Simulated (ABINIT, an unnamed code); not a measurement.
# RbCl (Pm-3m): bands and cutoff in G0W0 with ABINIT, part 2 of 2

Aim: raise bands and screening cutoff together for RbCl (Pm-3m) and follow gap.

ABINIT 10.8.3.22 (patched build); LDA and many-body steps on it, plane waves. Known limits of the many-body steps: not at the basis limit; no spin-orbit coupling; coarse k mesh.

So far. Step 3 (Screening, 2×2×2 mesh, 20 bands, screening to 62.6 eV): Local fields lower ε∞ by 12 %. On a Γ-centred mesh this coarse the value itself is usually too large, while a short band sum pulls it down. Step 4 (20 bands, 62.6 eV): The gap on the mesh goes from 4.52 eV to 7.35 eV, a correction of +2.82 eV.

### 6. 48 bands, 114.3 eV

This step: G0W0 on LDA, plane waves, norm-conserving pseudopotentials.

run.abi

```
acell 3*1.0 Angstrom
rprim 
  3.935970510000 0.000000000000 0.000000000000
  0.000000000000 3.935970510000 0.000000000000
  0.000000000000 0.000000000000 3.935970510000
ntypat 2
znucl 37 17
natom 2
typat 1 2
xred 
  0.000000000000 0.000000000000 0.000000000000
  0.500000000000 0.500000000000 0.500000000000
pp_dirpath "pseudos"
pseudos "Rb.upf, Cl.upf"
ecut 24
ngkpt 2 2 2
nshiftk 1
shiftk 0 0 0
kptopt 1
chksymbreak 0
istwfk *1
occopt 1
irdwfk 1
optdriver 4
nband 48
gwcalctyp 0
ecutsigx 24
symsigma 1
nkptgw 2
kptgw 
  0.5000000000 0.5000000000 0.0000000000
  0.0000000000 0.0000000000 0.0000000000
bdgw 
  6 10
  6 11
ecuteps 4.2
irdscr 1
ppmodel 1
indata_prefix "in"
outdata_prefix "out"
tmpdata_prefix "tmp"
```

On the command line:

```bash
> abinit run.abi > log
```

Numbers of over 12 decimals in the logs are rounded to 6 here.

The log of the run:

```text
.Version 10.8.3.22 of ABINIT. v10.8.2 released Aug 2026.

 Symmetries : space group Pm -3 m (#221); Bravais cP (primitive cubic)
[... echo of the input left out ...]
== DATASET  1 ==================================================================
-   mpi_nproc: 1, omp_nthreads: -1 (-1 if OMP is not activated)

--- !DatasetInfo
iteration_state: {dtset: 1, }
dimensions: {natom: 2, nkpt: 4, mband: 48, nsppol: 1, nspinor: 1, nspden: 1, mpw: 2360, }
cutoff_energies: {ecut:  24.0, pawecutdg:  -1.0, }
electrons: {nelect:   1.60000000E+01, charge:   0.00000000E+00, occopt:   1.00000000E+00, tsmear:   1.00000000E-02, }

 SIGMA: Calculation of the GW corrections

 Based on a program developped by R.W. Godby, V. Olevano, G. Onida, and L. Reining.
 Incorporated in ABINIT by V. Olevano, G.-M. Rignanese, and M. Torrent.
.Using double precision arithmetic ; gwpc =  8

[... cell and pseudopotentials left out ...]
--------------------------------------------------------------------------------

 ==== K-mesh for the wavefunctions ====
 Number of points in the irreducible wedge :     4
[... list of points left out ...]
 Together with 48 symmetry operations and time-reversal symmetry
 yields     8 points in the full Brillouin Zone.

 ==== Q-mesh for screening function ====
 Number of points in the irreducible wedge :     4
[... list of points left out ...]
 Together with 48 symmetry operations and time-reversal symmetry
 yields     8 points in the full Brillouin Zone.

 vcoul_init : cutoff-mode = AUXILIARY_FUNCTION
 q-points for optical limit:   1
     1)      0.000010    0.000020    0.000030
 setmesh: FFT mesh size selected  =    36x   36x   36
          total number of points  =        46656

 Number of electrons calculated from density =   16.0000; Expected =   16.0000
[...]
number of omega for Sigma on real axis              0
 max omega for Sigma on real axis  [eV]           0.00
 zcut for avoiding poles [eV]                     0.10

 EPSILON^-1 parameters (SCR file):
 dimension of the eps^-1 matrix on file            171
 dimension of the eps^-1 matrix used               171
 number of plane-waves for wavefunctions          2325
 number of bands                                    48
 number of q-points in IBZ                           4
 number of frequencies                               2
 number of real frequencies                          1
 number of imag frequencies                          1

 matrix elements of self-energy operator (all in [eV])

 Perturbative Calculation

--- !SelfEnergy_ee
iteration_state: {dtset: 1, }
kpoint     : [   0.500,    0.500,    0.000, ]
spin       : 1
KS_gap     :    5.838
QP_gap     :    8.731
Delta_QP_KS:    2.894
data: !SigmaeeData |
     Band     E0 <VxcDFT>   SigX SigC(E0)      Z dSigC/dE  Sig(E)    E-E0       E
        6  -1.325 -13.412 -17.767   2.680   0.802  -0.247 -14.754  -1.343  -2.668
        7  -1.325 -13.412 -17.767   2.680   0.802  -0.247 -14.754  -1.343  -2.668
        8  -0.461 -14.135 -18.527   2.754   0.801  -0.248 -15.448  -1.312  -1.773
[...]
--- !SelfEnergy_ee
iteration_state: {dtset: 1, }
kpoint     : [   0.000,    0.000,    0.000, ]
spin       : 1
KS_gap     :    4.620
QP_gap     :    7.369
Delta_QP_KS:    2.749
data: !SigmaeeData |
     Band     E0 <VxcDFT>   SigX SigC(E0)      Z dSigC/dE  Sig(E)    E-E0       E
[...]
10   5.467  -8.181  -3.334  -2.949   0.859  -0.165  -6.552   1.630   7.097
       11   5.467  -8.181  -3.334  -2.949   0.859  -0.165  -6.552   1.630   7.097

== END DATASET(S) ==============================================================
================================================================================

 -outvars: echo values of variables after computation  --------
           etotal      0.0000000000E+00
            nband          48
             nkpt           4
          spgroup         221
 [... the other variables as echoed above ...]

 Calculation completed.
```

Numbers from this step:

```
G0W0 gap on the points computed              : 7.275 eV
starting gap on the mesh                     : 4.523 eV
k of the valence top                         : 0.5, 0.5, 0
k of the conduction bottom                   : 0, 0, 0
Z at the valence top                         : 0.801
Z at the conduction bottom                   : 0.856
least direct G0W0 gap on the computed points : 7.369 eV
```

Against G0W0 in ABINIT (2×2×2 mesh, 20 bands, screening to 62.6 eV, Godby-Needs plasmon pole), the gap moves by −0.071 eV.

### 7. Screening, 2×2×2 mesh, 107 bands, screening to 176.9 eV

This step: RPA screening on LDA, plane waves, norm-conserving pseudopotentials.

Changes to run.abi since step 6:

```diff
@@ -23,17 +23,8 @@
 irdwfk 1
-optdriver 4
-nband 48
-gwcalctyp 0
-ecutsigx 24
-symsigma 1
-nkptgw 2
-kptgw 
-  0.5000000000 0.5000000000 0.0000000000
-  0.0000000000 0.0000000000 0.0000000000
-bdgw 
-  6 10
-  6 11
-ecuteps 4.2
-irdscr 1
-ppmodel 1
+optdriver 3
+nband 107
+ecuteps 6.5
+inclvkb 2
+awtr 1
+symchi 1
 indata_prefix "in"
```

On the command line:

```bash
> abinit run.abi > log
```

The log of the run:

```text
.Version 10.8.3.22 of ABINIT. v10.8.2 released Aug 2026.

 Symmetries : space group Pm -3 m (#221); Bravais cP (primitive cubic)
[... echo of the input left out ...]
== DATASET  1 ==================================================================
-   mpi_nproc: 1, omp_nthreads: -1 (-1 if OMP is not activated)

--- !DatasetInfo
iteration_state: {dtset: 1, }
dimensions: {natom: 2, nkpt: 4, mband: 107, nsppol: 1, nspinor: 1, nspden: 1, mpw: 2360, }
cutoff_energies: {ecut:  24.0, pawecutdg:  -1.0, }
[...]
--------------------------------------------------------------------------------
[... chi0 elements left out ...]
 For q-point:  0.000010 0.000020 0.000030
  dielectric constant =   3.0910
  dielectric constant without local fields =   3.5841

  Average fulfillment of the sum rule on Im[epsilon] for q-point    1 :     78.50  [%]
[... wings left out ...]
  q-point number  2        q = ( 0.500000, 0.000000, 0.000000) [r.l.u.]
--------------------------------------------------------------------------------
[... chi0 elements left out ...]
  Average fulfillment of the sum rule on Im[epsilon] for q-point    2 :     83.74  [%]

 [... 2 further q-points ...]
```

Numbers from this step:

```
ε∞ with local fields, on this mesh, along the program's q direction : 3.091
the same without local fields                                       : 3.584
plasma frequency                                                    : 19.02 eV
plane waves in the screening matrix                                 : 341
```

### 8. 107 bands, 176.9 eV

This step: G0W0 on LDA, plane waves, norm-conserving pseudopotentials.

Changes to run.abi since step 7:

```diff
@@ -23,8 +23,17 @@
 irdwfk 1
-optdriver 3
+optdriver 4
 nband 107
+gwcalctyp 0
+ecutsigx 24
+symsigma 1
+nkptgw 2
+kptgw 
+  0.5000000000 0.5000000000 0.0000000000
+  0.0000000000 0.0000000000 0.0000000000
+bdgw 
+  6 10
+  6 11
 ecuteps 6.5
-inclvkb 2
-awtr 1
-symchi 1
+irdscr 1
+ppmodel 1
 indata_prefix "in"
```

On the command line:

```bash
> abinit run.abi > log
```

The log of the run:

```text
.Version 10.8.3.22 of ABINIT. v10.8.2 released Aug 2026.

 Symmetries : space group Pm -3 m (#221); Bravais cP (primitive cubic)
[... echo of the input left out ...]
== DATASET  1 ==================================================================
-   mpi_nproc: 1, omp_nthreads: -1 (-1 if OMP is not activated)

--- !DatasetInfo
iteration_state: {dtset: 1, }
dimensions: {natom: 2, nkpt: 4, mband: 107, nsppol: 1, nspinor: 1, nspden: 1, mpw: 2360, }
cutoff_energies: {ecut:  24.0, pawecutdg:  -1.0, }
[...]
Band     E0 <VxcDFT>   SigX SigC(E0)      Z dSigC/dE  Sig(E)    E-E0       E
[...]
10   5.467  -8.181  -3.334  -3.205   0.856  -0.168  -6.775   1.406   6.873
       11   5.467  -8.181  -3.334  -3.205   0.856  -0.168  -6.775   1.406   6.873

== END DATASET(S) ==============================================================
================================================================================

 -outvars: echo values of variables after computation  --------
           etotal      0.0000000000E+00
            nband         107
             nkpt           4
          spgroup         221
 [... the other variables as echoed above ...]

 Calculation completed.
```

Numbers from this step:

```
G0W0 gap on the points computed              : 7.386 eV
starting gap on the mesh                     : 4.523 eV
k of the valence top                         : 0.5, 0.5, 0
k of the conduction bottom                   : 0, 0, 0
least direct G0W0 gap on the computed points : 7.476 eV
```

Against G0W0 in ABINIT (2×2×2 mesh, 48 bands, screening to 114.3 eV, Godby-Needs plasmon pole), the gap moves by +0.111 eV.

### 9. Side by side

```csv
run,mesh,bands,screening cutoff (eV),DFT gap (eV),gap on the mesh (eV),direct (eV),ε∞ used
"20 bands, 62.6 eV",2×2×2,20,62.6,4.523,7.346,7.433,3.08
"48 bands, 114.3 eV",2×2×2,48,114.3,4.523,7.275,7.369,3.09
"107 bands, 176.9 eV",2×2×2,107,176.9,4.523,7.386,7.476,3.09
```

### 10. Outcome

* 20 bands, 62.6 eV: 7.346 eV
* 48 bands, 114.3 eV: 7.275 eV
* 107 bands, 176.9 eV: 7.386 eV
* known limits: not at the basis limit; no spin-orbit coupling; coarse k mesh

In words: From the first rung to the last the gap moves by +0.04 eV. The gap turns back along the series, so no limit is drawn from it. In the G0W0 runs levels were corrected at 2 k points alone, so a gap called «on the mesh» is the least over those, and an edge elsewhere would be missed. The 2×2×2 mesh is coarse for this cell, which bears on the long-range parts of exchange and screening. The many-body steps are scalar-relativistic: spin-orbit coupling is not in them.

[Paths, hosts, dates, memory and timing lines, banners, echoed tables and standing remarks are left out of the program output.]

[Logs are printed without paths, hosts, clocks, repeated set-up lines and the standing remarks that a program may print on its own settings, such as how far it seeks lower states.]

[Runs of the session that timed out or met a known fault of the program may be left out.]

[Hosts, paths, dates, database ids (printed as entryN), source tags and the programs' standing remarks are cut or masked in the printed files.]

[G0W0 gaps are taken among the corrected bands and points alone; a level outside them can change the order at an edge.]

[Where the unnamed code stands beside ABINIT at settings called matched, ABINIT's density can come from a denser mesh and the files from another edition; pairs whose starting gaps differed by over 0.03 eV were left out, so agreement reads better than it is.]
